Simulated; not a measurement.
# B_i (void) (0) in a 72-atom cell of MgF2 (P4_2/mnm)

How does the lattice of MgF2 (P4_2/mnm) respond to B_i (void) at charge 0, and which states lie at the filling edge? The model is a cell of 72 host atoms with 1 B put in.

Calculated with an electronic-structure code; plane-wave PAW DFT, PBEsol; relaxation and single points of a defect supercell.

### 1. Set-up

The cell holds 73 atoms: 24 Mg, 48 F and 1 B. Cell: a = 9.279 Å, b = 9.279 Å, c = 9.191 Å, α = 90.0°, β = 90.0°, γ = 90.0°. It derives from MgF2 (space group P4_2/mnm). Nearest the centre at fractional (0.000, 0.250, 0.250): B73 at 0.00 Å, F6 at 1.84 Å, F45 at 1.84 Å, F40 at 1.84 Å, F11 at 1.84 Å, Mg26 at 2.44 Å, Mg8 at 2.44 Å, Mg37 at 2.44 Å.

Coordinates:

```xyz
73
Lattice="9.2787 0.0000 0.0000 0.0000 9.2787 0.0000 0.0000 0.0000 9.1909" Properties=species:S:1:pos:R:3 pbc="T T T"
Mg    2.3197    2.3197    1.5318
Mg    0.0000    0.0000    0.0000
F     3.2315    3.2315    0.0000
F     3.7276    0.9118    1.5318
F     1.4079    1.4079    0.0000
F     0.9118    3.7276    1.5318
Mg    2.3197    2.3197    4.5955
Mg    0.0000    0.0000    3.0636
F     3.2315    3.2315    3.0636
F     3.7276    0.9118    4.5955
F     1.4079    1.4079    3.0636
F     0.9118    3.7276    4.5955
Mg    2.3197    2.3197    7.6591
Mg    0.0000    0.0000    6.1273
F     3.2315    3.2315    6.1273
F     3.7276    0.9118    7.6591
F     1.4079    1.4079    6.1273
F     0.9118    3.7276    7.6591
Mg    2.3197    6.9591    1.5318
Mg    0.0000    4.6394    0.0000
F     3.2315    7.8709    0.0000
F     3.7276    5.5512    1.5318
F     1.4079    6.0472    0.0000
F     0.9118    8.3669    1.5318
Mg    2.3197    6.9591    4.5955
Mg    0.0000    4.6394    3.0636
F     3.2315    7.8709    3.0636
F     3.7276    5.5512    4.5955
F     1.4079    6.0472    3.0636
F     0.9118    8.3669    4.5955
Mg    2.3197    6.9591    7.6591
Mg    0.0000    4.6394    6.1273
F     3.2315    7.8709    6.1273
F     3.7276    5.5512    7.6591
F     1.4079    6.0472    6.1273
F     0.9118    8.3669    7.6591
Mg    6.9591    2.3197    1.5318
Mg    4.6394    0.0000    0.0000
F     7.8709    3.2315    0.0000
F     8.3669    0.9118    1.5318
F     6.0472    1.4079    0.0000
F     5.5512    3.7276    1.5318
Mg    6.9591    2.3197    4.5955
Mg    4.6394    0.0000    3.0636
F     7.8709    3.2315    3.0636
F     8.3669    0.9118    4.5955
F     6.0472    1.4079    3.0636
F     5.5512    3.7276    4.5955
Mg    6.9591    2.3197    7.6591
Mg    4.6394    0.0000    6.1273
F     7.8709    3.2315    6.1273
F     8.3669    0.9118    7.6591
F     6.0472    1.4079    6.1273
F     5.5512    3.7276    7.6591
Mg    6.9591    6.9591    1.5318
Mg    4.6394    4.6394    0.0000
F     7.8709    7.8709    0.0000
F     8.3669    5.5512    1.5318
F     6.0472    6.0472    0.0000
F     5.5512    8.3669    1.5318
Mg    6.9591    6.9591    4.5955
Mg    4.6394    4.6394    3.0636
F     7.8709    7.8709    3.0636
F     8.3669    5.5512    4.5955
F     6.0472    6.0472    3.0636
F     5.5512    8.3669    4.5955
Mg    6.9591    6.9591    7.6591
Mg    4.6394    4.6394    6.1273
F     7.8709    7.8709    6.1273
F     8.3669    5.5512    7.6591
F     6.0472    6.0472    6.1273
F     5.5512    8.3669    7.6591
B     0.0000    2.3197    2.2977
```

Known beforehand: the electronic dielectric constant, (2.03, 2.03, 2.06), and the static one, (5.73, 5.73, 4.84), from a response run on this crystal (DFPT, PBEsol) at that run's own cell.

The cell's shortest repeat is 9.2 Å.

Spin is on, and the cell's moment is fixed at 1 μB.

### 2. Geometry, PBEsol

Each atom starts 0.05 Å or so off its site in a random direction: a symmetric start keeps its symmetry, and would miss off-centre moves and Jahn–Teller distortions. Forces are taken at one point at (¼, ¼, ¼). The electron count is odd, so at least one spin is unpaired; this run locks the moment at 1 μB.

The input, q0_M1.relax/input.yaml:

```yaml
crystal:
  lattice:
    - [4.63936861, 0.0, 0.0]
    - [0.0, 4.63936861, 0.0]
    - [0.0, 0.0, 3.06364118]
  atoms:
    - { symbol: Mg, position: [0.5, 0.5, 0.5] }
    - { symbol: Mg, position: [0.0, 0.0, 0.0] }
    - { symbol: F, position: [0.69653738, 0.69653738, 0.0] }
    - { symbol: F, position: [0.80346262, 0.19653738, 0.5] }
    - { symbol: F, position: [0.30346262, 0.30346262, 0.0] }
    - { symbol: F, position: [0.19653738, 0.80346262, 0.5] }
  supercell: [2, 2, 3]
  defects: [{ interstitial: { symbol: B, position: [0.0, 0.25, 0.25] } }]
basis:
  ecutwfc: 420
  xc_grid: 2
hamiltonian:
  xc: pbesol
  pseudopotentials: { kind: paw, paw: { folder: soft_1 }, xc_functional: pbe }
kpoints:
  mp_grid: { grid: [1, 1, 1], shift: [0.25, 0.25, 0.25] }
magnetization:
  spin_polarized: true
  initial_magnetization: 1
  spin_locking: { lock_magnetization: hard }
scf:
  occupations: { method: fixed }
  max_iter: 100
output:
  forces: true
  charged_corrections: { epsilon: [2.03, 2.03, 2.06], static_epsilon: [5.73, 5.73, 4.84] }
relax:
  f_tol: 0.02
  max_steps: 80
  random_displacement: { amplitude: 0.05, seed: 8868 }
checkpoint:
  write: "../q0_M1.relax.run"
  compress: false
  write_wavefunctions: true
  write_every: 100000
```

On the command line:

```console
> dft run input.yaml --threads 4 --pin off --max-ram 15073MiB --backend cpu --events-out ev --progress --plain --runs-dir out
```

Numbers of over 12 decimals in the logs are rounded to 6 here.

Log:

```text
[... repeated set-up lines and file paths are left out, and long positions are rounded to six places ...]
Engine: dft, aarch64-unknown-linux-gnu
Pseudopotentials: kind: paw
Pseudopotential: Mg, paw, valence charge 10, recommended cutoff 420 eV (normal), soft_1/Mg.paw
Pseudopotential: F, paw, valence charge 7, recommended cutoff 420 eV (normal), soft_1/F.paw
Pseudopotential: B, paw, valence charge 3, recommended cutoff 420 eV (normal), soft_1/B.paw
Functional definition: PBEsol
  exchange = pbesol_x
  correlation = pbesol_c
Crystal: 73 atoms, lattice volume = 791.292 Å³
Basis set: ecut = 420 eV, 15483 PW (Γ), exchange–correlation on 128×128×128 points (8 copies of the dense FFT grid, shifted against one another)
Bands: 363, of which v1, the nominal top of the filled ones, is band 290 counted from 1 (289 counted from 0)
Symmetry: 1 space group operations
k-points: 1
Non-local potential: Mg, projectors of the file, l = 0: 3, l = 1: 2, l = 2: 1
Non-local potential: F, projectors of the file, l = 0: 2, l = 1: 2, l = 2: 1
Non-local potential: B, projectors of the file, l = 0: 2, l = 1: 2, l = 2: 1
PAW form: soft (Blöchl's): semilocal exchange-correlation on the pseudo side does not see the compensation charge
PAW frozen core: Mg, regenerated for the run's functional, and the local potential with it (the file was generated under x = pbe(κ = 0.804, μ = 0.219515), c = pbe(β = 0.066725))
PAW frozen core: F, regenerated for the run's functional, and the local potential with it (the file was generated under x = pbe(κ = 0.804, μ = 0.219515), c = pbe(β = 0.066725))
PAW frozen core: B, regenerated for the run's functional, and the local potential with it (the file was generated under x = pbe(κ = 0.804, μ = 0.219515), c = pbe(β = 0.066725))
PAW one-centre angular grid: Mg, 110 points (default); XC on 64 Gauss nodes
PAW one-centre angular grid: F, 110 points (default); XC on 64 Gauss nodes
PAW one-centre angular grid: B, 110 points (default); XC on 64 Gauss nodes
Initial density: superposition of atomic densities (chi_scale 0.1, normalization cell, long waves kept (reshape's long-wave potential 0.23 eV rms))
Starting moments: Σ|m| = 1 μB on 73 of 73 sites
Initial wavefunctions: pseudopotential atomic-orbital guess
Functional: x = pbesol(κ = 0.804, μ = 0.123457), c = pbesol(β = 0.046)
SCF iter   1: F=—  HF=-84598.338624 eV  |F-HF|=—  |Δ(HF+E_count)|=         —  Δρ=5.99e-2 (↑5.99e-2 ↓5.99e-2)  dr2=7.82e1  dr2_m=2.66e-1  M=1.000 μB ∫|m|=1.061 μB  β_m=0.30  ethr=3.10e-3  ⟨swp⟩=4.0  Hψ=2440  notcnv=0  defer=142
preconditioner: auto → Resta (q_TF=auto, 2.590 Å⁻¹)  ε∞=3.1  [insulator: Δε(μ)=0.910 eV  Ē_g=17.819 eV  n_scr=250 (ndim 8)  ℏωp=25.6 eV  f_vac=0.004  ε∞_Penn≈3.1]
spin=Collinear: Resta preconditioning applied to the charge; magnetization (m = ρ↑ − ρ↓) channel mixes plain (no charge-response kernel on spin).
SCF iter   2: F=—  HF=-84580.454891 eV  |F-HF|=—  |Δ(HF+E_count)|=    1.79e1  Δρ=3.48e-2 (↑3.45e-2 ↓3.48e-2)  dr2=2.99e1  dr2_m=1.30e-1  M=1.000 μB ∫|m|=1.045 μB  β_m=0.49  ethr=3.10e-3  ⟨swp⟩=2.0  Hψ=1315  notcnv=0  defer=137
SCF iter   3: F=—  HF=-84572.435265 eV  |F-HF|=—  |Δ(HF+E_count)|=    8.02e0  Δρ=1.04e-2 (↑1.02e-2 ↓1.04e-2)  dr2=3.85e0  dr2_m=8.93e-3  M=1.000 μB ∫|m|=1.038 μB  β_m=0.62  ethr=3.10e-3  ⟨swp⟩=2.5  Hψ=1320  notcnv=0  defer=141
SCF iter   4: F=—  HF=-84571.558295 eV  |F-HF|=—  |Δ(HF+E_count)|=   8.77e-1  Δρ=2.52e-3 (↑2.46e-3 ↓2.52e-3)  dr2=2.11e-1  dr2_m=1.45e-4  M=1.000 μB ∫|m|=1.049 μB  β_m=0.71  ethr=6.65e-4  ⟨swp⟩=3.0  Hψ=1347  notcnv=0  defer=138
SCF iter   5: F=—  HF=-84571.557287 eV  |F-HF|=—  |Δ(HF+E_count)|=   1.01e-3  Δρ=1.20e-3 (↑1.20e-3 ↓1.19e-3)  dr2=2.88e-2  dr2_m=5.59e-5  M=1.000 μB ∫|m|=1.051 μB  β_m=0.71  ethr=3.64e-5  ⟨swp⟩=3.0  Hψ=1177  notcnv=0  defer=143
SCF iter   6: F=—  HF=-84571.562792 eV  |F-HF|=—  |Δ(HF+E_count)|=   5.51e-3  Δρ=4.83e-4 (↑4.66e-4 ↓4.83e-4)  dr2=4.97e-3  dr2_m=4.73e-6  M=1.000 μB ∫|m|=1.051 μB  β_m=0.76  ethr=4.98e-6  ⟨swp⟩=3.0  Hψ=985  notcnv=0  defer=143
SCF iter   7: F=—  HF=-84571.567703 eV  |F-HF|=—  |Δ(HF+E_count)|=   4.91e-3  Δρ=9.65e-5 (↑9.65e-5 ↓9.35e-5)  dr2=2.57e-4  dr2_m=1.10e-6  M=1.000 μB ∫|m|=1.050 μB  β_m=0.87  ethr=8.59e-7  ⟨swp⟩=2.0  Hψ=1164  notcnv=0  defer=143
SCF iter   8: F=—  HF=-84571.568012 eV  |F-HF|=—  |Δ(HF+E_count)|=   3.08e-4  Δρ=7.79e-5 (↑7.58e-5 ↓7.79e-5)  dr2=1.22e-4  dr2_m=1.01e-7  M=1.000 μB ∫|m|=1.050 μB  β_m=0.71  ethr=4.45e-8  ⟨swp⟩=2.0  Hψ=979  notcnv=0  defer=143
SCF iter   9: F=-84571.568005 eV  HF=-84571.568003 eV  |F-HF|=1.77e-6  |Δ(HF+E_count)|=   8.58e-6  Δρ=9.32e-6 (↑9.32e-6 ↓8.57e-6)  dr2=1.95e-6  dr2_m=2.12e-8  M=1.000 μB ∫|m|=1.050 μB  ethr=1.73e-9  ⟨swp⟩=2.0  Hψ=2292  notcnv=0
SCF 1 converged in 9 iterations: F = -84571.568005 eV  dr2 = 1.95e-6
  greatest PAW one-centre occupation: 1.000 electrons in one spin orbital (limit 2), on the Mg atom at site 36 (counted from 0), in its partial waves of l = 0
relax step   1: F+E_penalty+E_count = -84571.56800498 eV  Δ(F+E_penalty+E_count) = +0.000e0 eV  max|allowed force component| = 2.946e0 eV/Å  Δτ_max = 0.0000 Å  (9 SCF iters, dr2 threshold 1.00e-5 eV, accepted)
[... the SCF cycles and remarks between the steps are left out from here to the last step ...]
relax step   2: F+E_penalty+E_count = -84573.77602914 eV  Δ(F+E_penalty+E_count) = -2.208e0 eV  max|allowed force component| = 1.598e0 eV/Å  Δτ_max = 0.1763 Å  (7 SCF iters, dr2 threshold 1.00e-4 eV, accepted)
relax step   3: F+E_penalty+E_count = -84574.86266510 eV  Δ(F+E_penalty+E_count) = -1.087e0 eV  max|allowed force component| = 4.537e-1 eV/Å  Δτ_max = 0.1984 Å  (8 SCF iters, dr2 threshold 1.00e-4 eV, accepted)
relax step   4: F+E_penalty+E_count = -84575.08084042 eV  Δ(F+E_penalty+E_count) = -2.182e-1 eV  max|allowed force component| = 6.132e-1 eV/Å  Δτ_max = 0.2000 Å  (9 SCF iters, dr2 threshold 1.66e-5 eV, accepted)
relax step   5: F+E_penalty+E_count = -84575.24403521 eV  Δ(F+E_penalty+E_count) = -1.632e-1 eV  max|allowed force component| = 4.594e-1 eV/Å  Δτ_max = 0.0819 Å  (8 SCF iters, dr2 threshold 3.03e-5 eV, accepted)
relax step   6: F+E_penalty+E_count = -84575.42108210 eV  Δ(F+E_penalty+E_count) = -1.770e-1 eV  max|allowed force component| = 4.875e-1 eV/Å  Δτ_max = 0.1950 Å  (7 SCF iters, dr2 threshold 1.00e-4 eV, accepted)
relax step   7: F+E_penalty+E_count = -84575.56480316 eV  Δ(F+E_penalty+E_count) = -1.437e-1 eV  max|allowed force component| = 8.647e-1 eV/Å  Δτ_max = 0.1950 Å  (6 SCF iters, dr2 threshold 1.00e-4 eV, accepted)
relax step   8: F+E_penalty+E_count = -84575.72870395 eV  Δ(F+E_penalty+E_count) = -1.639e-1 eV  max|allowed force component| = 4.434e-1 eV/Å  Δτ_max = 0.1920 Å  (6 SCF iters, dr2 threshold 1.00e-4 eV, accepted)
relax step   9: F+E_penalty+E_count = -84575.81744634 eV  Δ(F+E_penalty+E_count) = -8.874e-2 eV  max|allowed force component| = 2.699e-1 eV/Å  Δτ_max = 0.2000 Å  (6 SCF iters, dr2 threshold 5.17e-5 eV, accepted)
relax step  10: F+E_penalty+E_count = -84575.84765661 eV  Δ(F+E_penalty+E_count) = -3.021e-2 eV  max|allowed force component| = 1.292e-1 eV/Å  Δτ_max = 0.0803 Å  (6 SCF iters, dr2 threshold 1.91e-5 eV, accepted)
relax step  11: F+E_penalty+E_count = -84575.85383790 eV  Δ(F+E_penalty+E_count) = -6.181e-3 eV  max|allowed force component| = 4.719e-2 eV/Å  Δτ_max = 0.0258 Å  (5 SCF iters, dr2 threshold 3.83e-6 eV, accepted)
relax step  12: F+E_penalty+E_count = -84575.85420405 eV  Δ(F+E_penalty+E_count) = -3.661e-4 eV  max|allowed force component| = 2.155e-2 eV/Å  Δτ_max = 0.0143 Å  (6 SCF iters, accepted)
SCF iter   1: F=—  HF=-84575.852821 eV  |F-HF|=—  |Δ(HF+E_count)|=         —  Δρ=3.23e-4 (↑3.23e-4 ↓2.94e-4)  dr2=1.85e-3  dr2_m=1.20e-4  M=1.000 μB ∫|m|=1.063 μB  β_m=0.30  ethr=3.25e-6  ⟨swp⟩=5.0  Hψ=1383  notcnv=0  defer=143
SCF iter   2: F=—  HF=-84575.852606 eV  |F-HF|=—  |Δ(HF+E_count)|=   2.15e-4  Δρ=2.25e-4 (↑2.25e-4 ↓2.01e-4)  dr2=8.57e-4  dr2_m=5.84e-5  M=1.000 μB ∫|m|=1.063 μB  β_m=0.62  ethr=3.20e-7  ⟨swp⟩=2.0  Hψ=1064  notcnv=0  defer=142
SCF iter   3: F=—  HF=-84575.852471 eV  |F-HF|=—  |Δ(HF+E_count)|=   1.35e-4  Δρ=2.49e-5 (↑2.49e-5 ↓2.29e-5)  dr2=1.10e-5  dr2_m=4.62e-7  M=1.000 μB ∫|m|=1.063 μB  β_m=0.67  ethr=1.48e-7  ⟨swp⟩=2.0  Hψ=1127  notcnv=0  defer=136
SCF iter   4: F=—  HF=-84575.854300 eV  |F-HF|=—  |Δ(HF+E_count)|=   1.83e-3  Δρ=1.23e-5 (↑1.19e-5 ↓1.23e-5)  dr2=2.58e-6  dr2_m=6.42e-8  M=1.000 μB ∫|m|=1.063 μB  β_m=0.67  ethr=1.91e-9  ⟨swp⟩=3.0  Hψ=1125  notcnv=0  defer=134
SCF iter   5: F=—  HF=-84575.854300 eV  |F-HF|=—  |Δ(HF+E_count)|=   1.07e-7  Δρ=2.49e-6 (↑2.30e-6 ↓2.49e-6)  dr2=1.27e-7  dr2_m=5.67e-9  M=1.000 μB ∫|m|=1.063 μB  β_m=0.79  ethr=4.45e-10  ⟨swp⟩=2.0  Hψ=1123  notcnv=0  defer=134
SCF iter   6: F=-84575.854300 eV  HF=-84575.854300 eV  |F-HF|=1.57e-9  |Δ(HF+E_count)|=   6.64e-8  Δρ=9.93e-7 (↑9.93e-7 ↓9.76e-7)  dr2=1.84e-8  dr2_m=6.31e-10  M=1.000 μB ∫|m|=1.063 μB  ethr=1.73e-11  ⟨swp⟩=4.0  Hψ=1894  notcnv=0
SCF 13 converged in 6 iterations: F = -84575.854300 eV  dr2 = 1.84e-8
relax step  13: F+E_penalty+E_count = -84575.85429991 eV  Δ(F+E_penalty+E_count) = -9.586e-5 eV  max|allowed force component| = 1.275e-2 eV/Å  Δτ_max = 0.0118 Å  (6 SCF iters, accepted)
NSCF: frozen V_eff on 1 k-points
the band table was solved once a step of the walk had ended and its energy, with any forces and stress, was formed, with the checks that follow a solve (3024 applications of the Hamiltonian). They found nothing against the state; [...]
SCF converged after 6 iterations
Stability checked in part: among states of this total moment the steps that led to this state did not find it unstable. No probe was made; neither looks for a lower state of another moment (fixed_total_moment; see scf.lower_state_search)
Magnetization: 1.0000 μB (290.0000 up, 289.0000 down)
Absolute magnetization: 1.0627 μB (∫|ρ↑−ρ↓|, with the PAW one-centre terms)
Spin contamination: 0.0054 ħ² per cell (⟨S²⟩ above its minimum at these occupations)
Per-site moments (μB) at R_I (Å): [(-0.000179505, 0.765050), (0.000289222, 0.816314), (-9.309635372108906e-5, 0.785787), [... 70 left out ...]
Free energy (F): -84575.854300 eV
Harris-Foulkes:  -84575.854300 eV  (|F-HF|=1.57e-9)
Internal energy: -84575.854300 eV  (E = F + TS)
E sigma→0 (E₀):  -84575.854300 eV
Fermi energy:    7.994507 (↑ 7.994507, ↓ 5.936259) eV
--- Per-component energies (eV) ---
  E_band       = -9821.621250
  E_kinetic    = 11300.533564
  E_local      = -66214.273426  (includes V_loc(G=0)·N_el)
  E_nonlocal   = 8899.408671
  E_hartree    = 23154.401868
  E_xc         = -4340.959438
  E_vxc        = -5603.649476  (∫ρ·V_xc dr)
  E_paw        = -16548.919495  (= ΣΔE_a)
  E_vpaw       = -4512.477297  (= ΣTr[D̂ρ^β])
  E_aug_tail   = 0.029425  (compensation charges beyond the density's cutoff)
  E_ewald      = -40829.540123
  E_core_change = 3.464654  (= ΣΔE_core)
  E_smearing   = -0.000000  (= −TS)
  E_closure    = -0.000000  (closes the sum)
  Σ components = -84575.854300   (vs F -84575.854300, Δ=0.00e0)
--- Forces (eV/Å), atoms counted from 1 ---
  atom   1  Mg    -0.00474728    -0.00065887    -0.00030874
  atom   2  Mg     0.00137268     0.00075067     0.00048222
  [... 3 atoms left out ...]
  atom   6  F      0.00221397     0.00679042    -0.00492627
  [... 1 atom left out ...]
  atom   8  Mg    -0.00132529    -0.00463167     0.00043363
  [... 2 atoms left out ...]
  atom  11  F     -0.00010235     0.01275013     0.01119309
  atom  12  F     -0.00093453     0.00083104    -0.00041309
  [... 13 atoms left out ...]
  atom  26  Mg     0.00187620    -0.00618508    -0.00457666
  [... 10 atoms left out ...]
  atom  37  Mg     0.00523730     0.00247268     0.00088650
  [... 2 atoms left out ...]
  atom  40  F      0.00093643    -0.00169524    -0.00033192
  [... 4 atoms left out ...]
  atom  45  F     -0.00358558     0.00059320     0.00237259
  [... 27 atoms left out ...]
  atom  73  B     -0.00557191    -0.00175105     0.00346985
  max |Σ_I F_I| component: 6.10e-5 eV/Å
--- Band table (eV) ---
  k-point 0 ↑: bands = ["-68.5590", "-68.5533", "-68.3852", "-68.2791", [... 355 left out ...] "17.9009", "17.9622", "18.0170", "18.0698"]
  k-point 0 ↓: bands = ["-68.5590", "-68.5536", "-68.3852", "-68.2793", [... 355 left out ...] "17.9214", "17.9771", "18.0382", "18.0816"]
--- Relaxed structure (13 steps of the walk, 13 accepted, 0 SCFs on fresh bases) ---
  F+E_penalty+E_count = -84575.85429991 eV   max|allowed force component| = 1.275e-2 eV/Å
  atoms:
    - { symbol: Mg, position: [0.291998, 0.241421, 0.148254] }
    - { symbol: Mg, position: [0.001734, -0.004121, -0.001576] }
    [... 3 atoms left out ...]
    - { symbol: F, position: [0.129400, 0.374319, 0.124979] }
    [... 1 atom left out ...]
    - { symbol: Mg, position: [-0.011845, -0.006536, 0.329114] }
    [... 2 atoms left out ...]
    - { symbol: F, position: [0.134669, 0.179384, 0.298755] }
    - { symbol: F, position: [0.101136, 0.407548, 0.516043] }
    [... 13 atoms left out ...]
    - { symbol: Mg, position: [-0.024835, 0.506747, 0.354744] }
    [... 10 atoms left out ...]
    - { symbol: Mg, position: [0.769727, 0.257799, 0.175509] }
    [... 2 atoms left out ...]
    - { symbol: F, position: [0.878345, 0.062805, 0.160529] }
    [... 4 atoms left out ...]
    - { symbol: F, position: [0.787851, 0.394584, 0.362105] }
    [... 27 atoms left out ...]
    - { symbol: B, position: [0.028686, 0.303346, 0.233368] }
```

It took 6.4 min on 4 threads of Arm Neoverse V1, shared host; peak memory 3.2 GiB.

Relaxation path:

```tsv
step	energy less that of the first step (eV)	largest force component (eV/Å)
1	0.0000	2.9460
2	-2.2080	1.5977
3	-3.2947	0.4537
4	-3.5128	0.6132
5	-3.6760	0.4594
6	-3.8531	0.4875
7	-3.9968	0.8647
8	-4.1607	0.4434
9	-4.2494	0.2699
10	-4.2797	0.1292
11	-4.2858	0.0472
12	-4.2862	0.0215
13	-4.2863	0.0127
```

The atoms that moved most (Å, from the sites as typed, ahead of the random displacement, the mean shift of all atoms taken out):

```tsv
atom	dx	dy	dz	length
F45	-0.559	0.433	0.268	0.756
B73	0.267	0.498	-0.149	0.584
F6	0.290	-0.252	-0.380	0.540
F11	-0.157	0.259	-0.314	0.437
Mg1	0.391	-0.077	-0.166	0.432
F40	-0.216	-0.326	-0.053	0.395
Mg26	-0.229	0.065	0.200	0.311
F48	-0.238	-0.123	0.124	0.295
```

The largest force component ends at 0.0127 eV/Å, within the tolerance of 0.02 eV/Å. The energy fell by 4.29 eV, counted from the randomly displaced start.

Neighbours of B73 at the end:

```tsv
atom	distance (Å)
F6	1.516
F11	1.628
Mg26	2.248
Mg37	2.497
Mg1	2.629
F45	2.667
F40	2.716
F12	2.852
F39	2.866
Mg20	2.868
```

(Part 1 of 2 ends here.)

[Logs are printed without paths, hosts, clocks, repeated set-up lines and the standing remarks that a program may print on its own settings, such as how far it seeks lower states.]

[Hosts, paths, dates, database ids (printed as entryN), source tags and the programs' standing remarks are cut or masked in the printed files.]

[A defect's name tells the site on which it was built; relaxed atoms can leave that site.]

[For some hosts the program warned that the k-mesh of the response run may be too coarse for force constants and the static dielectric constant; such warnings are not shown here.]
